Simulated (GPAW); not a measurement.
NaI (Fm-3m), treated twice.

It takes space group Fm-3m (No. 225, cubic). The conventional cell has a = 6.473 Å, b = 6.473 Å, c = 6.473 Å, α = 90.00°, β = 90.00°, γ = 90.00°. Na has 6 I at 3.24 Å nearest. Nearest to I lie 6 Na at 3.24 Å. Farther neighbours and most contacts between anions are not listed.

```
Na I
1.0
     0.00000    3.23640    3.23640
     3.23640    0.00000    3.23640
     3.23640    3.23640    0.00000
Na I
1 1
Cartesian
  0.0000 0.0000 0.0000
  3.2364 3.2364 3.2364
```

The cell and positions come from the Crystallography Open Database and are kept as given unless a step says otherwise. Spin-orbit coupling is left out unless a run names it.

The first (GPAW, G0W0 on LDA, PAW, 4×4×4 mesh, 153 bands, screening to 100 eV, Godby-Needs plasmon pole) moved the gap on the mesh from 3.34 eV to 5.42 eV.

Q: What gap does the second give (GPAW, G0W0 on LDA, PAW, 4×4×4 mesh, 153 bands, screening to 100 eV, full frequency, Hilbert transform)?

5.44 eV, that is +0.02 eV from the first. These two treatments agree here; that need not hold for other pole counts or grids.

These stock PAW sets were not made for GW; the filled d or f shell of I lies in the frozen core, which bears on start and correction.

In the G0W0 run levels were corrected at 1 k point alone, so a gap called «on the mesh» is the least over those, and an edge elsewhere would be missed.

Wall times in the study that this comes from, which may hold more runs than are used here (GPAW, LDA, NaI, 2 atoms, k-mesh 4×4×4, cutoff 450 eV), all on 4 MPI ranks of Arm Neoverse V2, shared host:

| run | bands | screening cutoff | frequencies | wall time |
| --- | --- | --- | --- | --- |
| states at fixed density | 163 | – | – | 8.3 s |
| G0W0 | 153 | 100 eV | plasmon pole | 24 s |
| G0W0 | 153 | 100 eV | full frequency | 56 s |

Each time is that of one step. Some steps read the files of earlier runs, which need not all be listed here.

[Paths, hosts, dates, memory and timing lines, banners, echoed tables and standing remarks are left out of the program output.]

[Logs are printed without paths, hosts, clocks, repeated set-up lines and the standing remarks that a program may print on its own settings, such as how far it seeks lower states.]

[Runs of the session that timed out or met a known fault of the program may be left out.]

[Hosts, paths, dates, database ids (printed as entryN), source tags and the programs' standing remarks are cut or masked in the printed files.]
